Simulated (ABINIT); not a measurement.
# Li3OBr (Pm-3m): G0W0 in ABINIT against the bands in the screening, part 2 of 2

How does the gap of Li3OBr (Pm-3m) converge in the bands in the screening?

ABINIT 10.8.3; LDA and many-body steps on it, plane waves. Known limits of the many-body steps: not at the basis limit; no spin-orbit coupling; coarse k mesh.

So far. Step 2 (Screening, 2×2×2 mesh, 19 bands, screening to 106.1 eV): Local fields lower ε∞ by 8 %. On a Γ-centred mesh this coarse the value itself is usually too large, while a short band sum pulls it down. Step 3 (19 bands): The gap on the mesh goes from 4.25 eV to 6.47 eV, a correction of +2.22 eV.

## 5. 36 bands

This step: G0W0 on LDA, plane waves, norm-conserving pseudopotentials.

The input, run.abi:

```
acell 3*1.0 Angstrom
rprim 
  3.948643000000 0.000000000000 0.000000000000
  0.000000000000 3.948643000000 0.000000000000
  0.000000000000 0.000000000000 3.948643000000
ntypat 3
znucl 3 35 8
natom 5
typat 1 1 1 2 3
xred 
  0.500000000000 0.000000000000 0.000000000000
  0.000000000000 0.000000000000 0.500000000000
  0.000000000000 0.500000000000 0.000000000000
  0.500000000000 0.500000000000 0.500000000000
  0.000000000000 0.000000000000 0.000000000000
pp_dirpath "pseudos"
pseudos "Li.upf, Br.upf, O.upf"
ecut 36
ngkpt 2 2 2
nshiftk 1
shiftk 0 0 0
kptopt 1
chksymbreak 0
istwfk *1
occopt 1
irdwfk 1
optdriver 4
nband 36
gwcalctyp 0
ecutsigx 36
symsigma 1
nkptgw 2
kptgw 
  0.5000000000 0.5000000000 0.0000000000
  0.0000000000 0.0000000000 0.0000000000
bdgw 
  10 13
  9 14
ecuteps 3.9
irdscr 1
ppmodel 1
indata_prefix "in"
outdata_prefix "out"
tmpdata_prefix "tmp"
```

On the command line:

```
OMP_NUM_THREADS=1 mpirun -n 4 abinit run.abi > log
```

The program printed:

```text
.Version 10.8.3 of ABINIT. v10.8.2 released Aug 2026.

 Symmetries : space group Pm -3 m (#221); Bravais cP (primitive cubic)
[... echo of the input left out ...]
== DATASET  1 ==================================================================
-   mpi_nproc: 4, omp_nthreads: 1 (-1 if OMP is not activated)

--- !DatasetInfo
iteration_state: {dtset: 1, }
dimensions: {natom: 5, nkpt: 4, mband: 36, nsppol: 1, nspinor: 1, nspden: 1, mpw: 4337, }
cutoff_energies: {ecut:  36.0, pawecutdg:  -1.0, }
electrons: {nelect:   2.20000000E+01, charge:   0.00000000E+00, occopt:   1.00000000E+00, tsmear:   1.00000000E-02, }

 SIGMA: Calculation of the GW corrections

 Based on a program developped by R.W. Godby, V. Olevano, G. Onida, and L. Reining.
 Incorporated in ABINIT by V. Olevano, G.-M. Rignanese, and M. Torrent.
.Using double precision arithmetic ; gwpc =  8

[... cell and pseudopotentials left out ...]
--------------------------------------------------------------------------------

 ==== K-mesh for the wavefunctions ====
 Number of points in the irreducible wedge :     4
[... list of points left out ...]
 Together with 48 symmetry operations and time-reversal symmetry
 yields     8 points in the full Brillouin Zone.

 ==== Q-mesh for screening function ====
 Number of points in the irreducible wedge :     4
[... list of points left out ...]
 Together with 48 symmetry operations and time-reversal symmetry
 yields     8 points in the full Brillouin Zone.

 vcoul_init : cutoff-mode = AUXILIARY_FUNCTION
 q-points for optical limit:   1
     1)      0.000010    0.000020    0.000030
 setmesh: FFT mesh size selected  =    45x   45x   45
          total number of points  =        91125

 Number of electrons calculated from density =   22.0000; Expected =   22.0000
[...]
number of omega for Sigma on real axis              0
 max omega for Sigma on real axis  [eV]           0.00
 zcut for avoiding poles [eV]                     0.10

 EPSILON^-1 parameters (SCR file):
 dimension of the eps^-1 matrix on file            171
 dimension of the eps^-1 matrix used               171
 number of plane-waves for wavefunctions          4337
 number of bands                                    36
 number of q-points in IBZ                           4
 number of frequencies                               2
 number of real frequencies                          1
 number of imag frequencies                          1

 matrix elements of self-energy operator (all in [eV])

 Perturbative Calculation

--- !SelfEnergy_ee
iteration_state: {dtset: 1, }
kpoint     : [   0.500,    0.500,    0.000, ]
spin       : 1
KS_gap     :    4.253
QP_gap     :    6.055
Delta_QP_KS:    1.802
data: !SigmaeeData |
     Band     E0 <VxcDFT>   SigX SigC(E0)      Z dSigC/dE  Sig(E)    E-E0       E
       10   1.879 -17.936 -22.847   4.545   0.771  -0.298 -18.218  -0.282   1.597
       11   1.879 -17.936 -22.847   4.545   0.771  -0.298 -18.218  -0.282   1.597
       12   6.132  -8.594  -3.577  -3.207   0.840  -0.191  -7.074   1.520   7.652
[...]
--- !SelfEnergy_ee
iteration_state: {dtset: 1, }
kpoint     : [   0.000,    0.000,    0.000, ]
spin       : 1
KS_gap     :    4.876
QP_gap     :    6.694
Delta_QP_KS:    1.818
data: !SigmaeeData |
     Band     E0 <VxcDFT>   SigX SigC(E0)      Z dSigC/dE  Sig(E)    E-E0       E
[...]
13   8.012  -8.680  -3.736  -3.194   0.838  -0.193  -7.212   1.468   9.480
       14   8.012  -8.680  -3.736  -3.194   0.838  -0.193  -7.212   1.468   9.480

== END DATASET(S) ==============================================================
================================================================================

 -outvars: echo values of variables after computation  --------
           etotal      0.0000000000E+00
            nband          36
             nkpt           4
          spgroup         221
 [... the other variables as echoed above ...]

 Calculation completed.
```

Run time: 5.6 s. Hardware: 4 MPI ranks of Arm Neoverse N1, shared host; peak memory 0.23 GiB; 22 s of CPU time.

This step gave:

- G0W0 gap on the points computed: 6.055 eV
- starting gap on the mesh: 4.253 eV
- k of the valence top: 0.5, 0.5, 0
- k of the conduction bottom: 0.5, 0.5, 0
- Z at the valence top: 0.771
- Z at the conduction bottom: 0.84
- least direct G0W0 gap on the computed points: 6.055 eV

Against the run before, the gap moves by −0.420 eV.

## 6. Screening, 2×2×2 mesh, 69 bands, screening to 106.1 eV

This step: RPA screening on LDA, plane waves, norm-conserving pseudopotentials.

run.abi: that of step 5 with these lines changed.

```diff
@@ -26,17 +26,8 @@
 irdwfk 1
-optdriver 4
-nband 36
-gwcalctyp 0
-ecutsigx 36
-symsigma 1
-nkptgw 2
-kptgw 
-  0.5000000000 0.5000000000 0.0000000000
-  0.0000000000 0.0000000000 0.0000000000
-bdgw 
-  10 13
-  9 14
+optdriver 3
+nband 69
 ecuteps 3.9
-irdscr 1
-ppmodel 1
+inclvkb 2
+awtr 1
+symchi 1
 indata_prefix "in"
```

The program printed:

```text
.Version 10.8.3 of ABINIT. v10.8.2 released Aug 2026.

 Symmetries : space group Pm -3 m (#221); Bravais cP (primitive cubic)
[... echo of the input left out ...]
== DATASET  1 ==================================================================
-   mpi_nproc: 4, omp_nthreads: 1 (-1 if OMP is not activated)

--- !DatasetInfo
iteration_state: {dtset: 1, }
dimensions: {natom: 5, nkpt: 4, mband: 69, nsppol: 1, nspinor: 1, nspden: 1, mpw: 4337, }
cutoff_energies: {ecut:  36.0, pawecutdg:  -1.0, }
[...]
--------------------------------------------------------------------------------
[... chi0 elements left out ...]
 For q-point:  0.000010 0.000020 0.000030
  dielectric constant =   4.4892
  dielectric constant without local fields =   5.0416

  Average fulfillment of the sum rule on Im[epsilon] for q-point    1 :     58.96  [%]
[... wings left out ...]
  q-point number  2        q = ( 0.500000, 0.000000, 0.000000) [r.l.u.]
--------------------------------------------------------------------------------
[... chi0 elements left out ...]
  Average fulfillment of the sum rule on Im[epsilon] for q-point    2 :     67.34  [%]

 [... 2 further q-points ...]
```

Run time: 8.7 s. Hardware: 4 MPI ranks; peak memory 0.54 GiB.

This step gave:

| Quantity | Value |
| --- | --- |
| ε∞ with local fields, on this mesh, along the program's q direction | 4.489 |
| the same without local fields | 5.042 |
| plasma frequency | 22.20 eV |
| plane waves in the screening matrix | 171 |

## 7. 69 bands

This step: G0W0 on LDA, plane waves, norm-conserving pseudopotentials.

run.abi: that of step 6 with these lines changed.

```diff
@@ -26,8 +26,17 @@
 irdwfk 1
-optdriver 3
-nband 69
+optdriver 4
+nband 36
+gwcalctyp 0
+ecutsigx 36
+symsigma 1
+nkptgw 2
+kptgw 
+  0.5000000000 0.5000000000 0.0000000000
+  0.0000000000 0.0000000000 0.0000000000
+bdgw 
+  10 13
+  9 14
 ecuteps 3.9
-inclvkb 2
-awtr 1
-symchi 1
+irdscr 1
+ppmodel 1
 indata_prefix "in"
```

The program printed:

```text
.Version 10.8.3 of ABINIT. v10.8.2 released Aug 2026.

 Symmetries : space group Pm -3 m (#221); Bravais cP (primitive cubic)
[... echo of the input left out ...]
== DATASET  1 ==================================================================
-   mpi_nproc: 4, omp_nthreads: 1 (-1 if OMP is not activated)

--- !DatasetInfo
iteration_state: {dtset: 1, }
dimensions: {natom: 5, nkpt: 4, mband: 36, nsppol: 1, nspinor: 1, nspden: 1, mpw: 4337, }
cutoff_energies: {ecut:  36.0, pawecutdg:  -1.0, }
[...]
Band     E0 <VxcDFT>   SigX SigC(E0)      Z dSigC/dE  Sig(E)    E-E0       E
[...]
13   8.012  -8.680  -3.736  -3.294   0.839  -0.192  -7.296   1.384   9.396
       14   8.012  -8.680  -3.736  -3.294   0.839  -0.192  -7.296   1.384   9.396

== END DATASET(S) ==============================================================
================================================================================

 -outvars: echo values of variables after computation  --------
           etotal      0.0000000000E+00
            nband          36
             nkpt           4
          spgroup         221
 [... the other variables as echoed above ...]

 Calculation completed.
```

It took 5.7 s on 4 MPI ranks; peak memory 0.23 GiB; 23 s of CPU time.

This step gave:

* G0W0 gap on the points computed: 5.914 eV
* starting gap on the mesh: 4.253 eV
* k of the valence top: 0.5, 0.5, 0
* k of the conduction bottom: 0.5, 0.5, 0
* least direct G0W0 gap on the computed points: 5.914 eV

Against the run before, the gap moves by −0.141 eV.

## 8. The runs together

Times are wall times on 4 MPI ranks of Arm Neoverse N1, shared host, good to a factor of about two. A run's time includes the screening step that it read.

```csv
run,mesh,bands,screening cutoff (eV),DFT gap (eV),gap on the mesh (eV),direct (eV),ε∞ used,time
19 bands,2×2×2,36,106.1,4.253,6.475,6.475,4.30,10 s
36 bands,2×2×2,36,106.1,4.253,6.055,6.055,4.47,12 s
69 bands,2×2×2,36,106.1,4.253,5.914,5.914,4.49,14 s
```

## 9. What came out

| Item | Value |
| --- | --- |
| 19 bands | 6.475 eV |
| 36 bands | 6.055 eV |
| 69 bands | 5.914 eV |
| known limits | not at the basis limit; no spin-orbit coupling; coarse k mesh |

What this shows: The setting moved: bands in the screening. From 19 bands to 69 bands the gap moves by −0.56 eV. The last step still moves it by −0.141 eV. Bands and screening cutoff are coupled, so a series along one setting does not show full convergence. Bands and cutoff are finite, so the gap is not at the basis limit. The miss can reach some tenths of an eV and take either sign; the mesh is an error of its own. In the G0W0 runs levels were corrected at 2 k points alone, so a gap called «on the mesh» is the least over those, and an edge elsewhere would be missed. The 2×2×2 mesh is coarse for this cell, which bears on the long-range parts of exchange and screening. The many-body steps are scalar-relativistic: spin-orbit coupling is not in them.

[Paths, hosts, dates, memory and timing lines, banners, echoed tables and standing remarks are left out of the program output.]

[Logs are printed without paths, hosts, clocks, repeated set-up lines and the standing remarks that a program may print on its own settings, such as how far it seeks lower states.]

[Runs of the session that timed out or met a known fault of the program may be left out.]

[Hosts, paths, dates, database ids (printed as entryN), source tags and the programs' standing remarks are cut or masked in the printed files.]

[G0W0 gaps are taken among the corrected bands and points alone; a level outside them can change the order at an edge.]

[Where the unnamed code stands beside ABINIT at settings called matched, ABINIT's density can come from a denser mesh and the files from another edition; pairs whose starting gaps differed by over 0.03 eV were left out, so agreement reads better than it is.]
